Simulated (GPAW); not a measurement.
# Energy-loss spectra of BeTe at finite momentum

What would EELS show for BeTe at finite q? The cell comes from an older database entry, whose edges can differ from later determinations, mostly by under a per cent.

Method: DFT, PBE, plane-wave PAW (GPAW data sets), scalar-relativistic, RPA, finite momentum transfer, in GPAW 26.7.0.

This is a report of a sequence of runs, with most program output left out.

The database entry behind the starting cell differs from later determinations by our own check (an axis about 1.5 % short against later determinations), so it need not match the best structure at ambient conditions.

**1. The starting structure**

The structure is cubic, space group F-43m (No. 216). Conventional cell: a = 5.540 Å, b = 5.540 Å, c = 5.540 Å, α = 90.00°, β = 90.00°, γ = 90.00°. Te has 4 Be at 2.40 Å nearest. Nearest to Be lie 4 Te at 2.40 Å. Farther neighbours and most contacts between anions are not listed.

Coordinates:

```cif
data_structure
_symmetry_space_group_name_H-M 'F-43m'
_symmetry_Int_Tables_number 216
_cell_length_a 5.5400
_cell_length_b 5.5400
_cell_length_c 5.5400
_cell_angle_alpha 90.000
_cell_angle_beta 90.000
_cell_angle_gamma 90.000
_cell_volume 170.03
loop_
_atom_site_label
_atom_site_type_symbol
_atom_site_symmetry_multiplicity
_atom_site_Wyckoff_symbol
_atom_site_fract_x
_atom_site_fract_y
_atom_site_fract_z
_atom_site_occupancy
Te1 Te 4 c 0.25000 0.25000 0.25000 1
Be1 Be 4 a 0.00000 0.00000 0.00000 1
```

**2. Ground state**

First the ground state: is it a metal or has it a gap?

This step: DFT, PBE, plane-wave PAW (GPAW data sets), scalar-relativistic, ground state (GPAW 26.7.0).

Input file gs.py:

```python
from ase import Atoms
from ase.dft.bandgap import bandgap
from gpaw import GPAW, PW, FermiDirac

atoms = Atoms(['Te', 'Be'],
              cell=[[0.000000000000, 2.770000000000, 2.770000000000],
                    [2.770000000000, 0.000000000000, 2.770000000000],
                    [2.770000000000, 2.770000000000, 0.000000000000]],
              scaled_positions=[[0.750000000000, 0.750000000000, 0.750000000000],
                                [0.000000000000, 0.000000000000, 0.000000000000]],
              pbc=[True, True, True])
atoms.calc = GPAW(mode=PW(400), xc='PBE', kpts={'size': (7, 7, 7), 'gamma': True},
                  occupations=FermiDirac(0.05), maxiter=150, txt='gs.txt')
print('energy (eV)', atoms.get_potential_energy())
print('Fermi level (eV)', atoms.calc.get_fermi_level())
print('valence electrons', atoms.calc.get_number_of_electrons())
print('gap (eV)', bandgap(atoms.calc, output=None)[0])
print('direct gap (eV)', bandgap(atoms.calc, direct=True, output=None)[0])
atoms.calc.write('gs.gpw')
```

The run is started by

```console
> OMP_NUM_THREADS=1 python gs.py
```

The job ended after 2.9 s (1 thread of Arm Neoverse V2, shared host; peak memory 0.12 GiB).

Read-outs, printed or worked out from the files:

* energy: -7.590 eV
* Fermi energy: 6.489 eV
* gap on the k-mesh: 1.919 eV
* direct gap on the mesh: 3.584 eV
* electrons: 8

There is a gap, 1.92 eV on this mesh (points off the mesh can give less).

**3. Bands for the response**

At the fixed density, many empty bands are solved on the mesh of the response, since the spectrum sums over them.

This step: DFT, PBE, plane-wave PAW (GPAW data sets), scalar-relativistic, bands at fixed density (GPAW 26.7.0).

Input file nscf.py:

```python
from ase.dft.bandgap import bandgap
from gpaw import GPAW, FermiDirac

calc = GPAW('gs.gpw').fixed_density(kpts={'size': (16, 16, 16), 'gamma': True}, nbands=33, convergence={'bands': 27},
                                    occupations=FermiDirac(0.001), txt='nscf.txt')
print('gap (eV)', bandgap(calc, output=None)[0])
print('direct gap (eV)', bandgap(calc, direct=True, output=None)[0])
print('top band over the Fermi level (eV)', min(calc.get_eigenvalues(kpt=k)[26] for k in range(len(calc.get_ibz_k_points()))) - calc.get_fermi_level())
calc.write('full.gpw', mode='all')
```

The run is started by

```console
> OMP_NUM_THREADS=1 python nscf.py
```

It took 56 s on 1 thread; peak memory 0.21 GiB.

Numbers from this step:

```
gap on the k-mesh : 1.857 eV
```

**4. Loss at finite momentum**

The inverse dielectric function at finite momentum is what electrons and inelastic X-rays measure.

This step: DFT, PBE, plane-wave PAW (GPAW data sets), scalar-relativistic, RPA, finite momentum transfer (GPAW 26.7.0).

Input file eels.py:

```python
import numpy as np
from gpaw.response.df import DielectricFunction

df = DielectricFunction('full.gpw', frequencies={'type': 'nonlinear', 'domega0': 0.03, 'omega2': 8},
                        ecut=50,
                        eta=0.1,
                        nbands=27,
                        txt='df.txt')
for i, q_c in enumerate([[0.0625000000, 0.0000000000, 0.0000000000], [0.1875000000, 0.0000000000, 0.0000000000], [0.3125000000, 0.0000000000, 0.0000000000], [0.5000000000, 0.0000000000, 0.0000000000], [0.7500000000, 0.0000000000, 0.0000000000], [1.0000000000, 0.0000000000, 0.0000000000]]):
    df.get_eels_spectrum(xc='RPA', q_c=np.array(q_c), filename=f'eels_{i}.csv')
```

The run is started by

```console
> OMP_NUM_THREADS=1 python eels.py
```

The job ended after 53 s (1 thread; peak memory 0.2 GiB).

This step gave:

| Item | Value |
| --- | --- |
| centre of weight of the strongest loss peak in the window | 17.97 eV |

The momentum lies along (-0.58, 0.58, 0.58); shown as far as the bands summed reach, 27 eV. Table of loss function −Im 1/ε(q,E) by energy loss; read off at these points:

```csv
energy loss (eV),q = 0.12 Å⁻¹,q = 0.37 Å⁻¹,q = 0.61 Å⁻¹,q = 0.98 Å⁻¹,q = 1.47 Å⁻¹
0.0,0,0,0,0,0
1.0,8.2e-4,7.4e-4,6.4e-4,4.9e-4,3.8e-4
2.0,0.00177,0.00161,0.00138,0.00107,8.3e-4
3.0,0.00331,0.00342,0.00327,0.00224,0.00162
4.0,0.0199,0.0160,0.0117,0.00930,0.00581
5.0,0.0365,0.0330,0.0268,0.0226,0.0233
6.0,0.0710,0.0479,0.0390,0.0416,0.0398
7.0,0.108,0.0841,0.0602,0.0513,0.0834
8.0,0.118,0.159,0.104,0.0889,0.134
9.0,0.244,0.184,0.164,0.139,0.165
10.0,0.275,0.248,0.273,0.174,0.185
11.0,0.378,0.346,0.366,0.272,0.182
12.0,0.499,0.474,0.483,0.377,0.210
13.0,0.769,0.701,0.453,0.301,0.223
14.0,1.00,0.827,0.540,0.337,0.214
15.0,1.42,1.09,0.793,0.411,0.268
16.0,1.96,1.69,1.13,0.617,0.366
17.0,2.78,2.23,1.81,1.10,0.487
17.8,3.52,3.52,2.57,1.41,0.571
18.0,3.89,3.41,2.62,1.48,0.595
18.6,3.41,3.37,2.89,1.58,0.628
19.0,2.79,2.62,2.51,1.49,0.627
20.0,1.68,1.80,1.98,1.48,0.684
21.0,1.15,1.40,1.68,1.59,0.699
21.3,0.959,1.16,1.56,1.72,0.706
22.0,0.875,1.03,1.25,1.54,0.919
23.0,0.734,0.788,1.01,1.29,0.962
24.0,0.511,0.584,0.703,1.22,0.903
25.0,0.444,0.486,0.565,1.05,0.951
26.0,0.391,0.419,0.535,0.943,1.06
27.0,0.335,0.317,0.427,0.663,1.03
```

The loss function −Im 1/ε(q,E) (q = 0.12 Å⁻¹) has its highest peak at 18.0 eV.

**5. What came out**

- centre of weight of the strongest loss peak in the window (loss at finite momentum, q = 0.12 per Å): 18.0 eV

**Reading.** At q = 0.12 Å⁻¹ the loss function has distinct maxima near 18.0 eV. Heights and fine structure depend on the k-mesh and the broadening typed. Spin-orbit coupling is left out although heavy atoms are present. The window ends at 27 eV, and stronger loss can lie above it. Excitons are missing, and the PBE gap sets the onset of loss too low as a rule.

[Machine, clock and banner lines and Python warnings are left out of the logs.]

[Logs are printed without paths, hosts, clocks, repeated set-up lines and the standing remarks that a program may print on its own settings, such as how far it seeks lower states.]

[Hosts, paths, dates, database ids (printed as entryN), source tags and the programs' standing remarks are cut or masked in the printed files.]
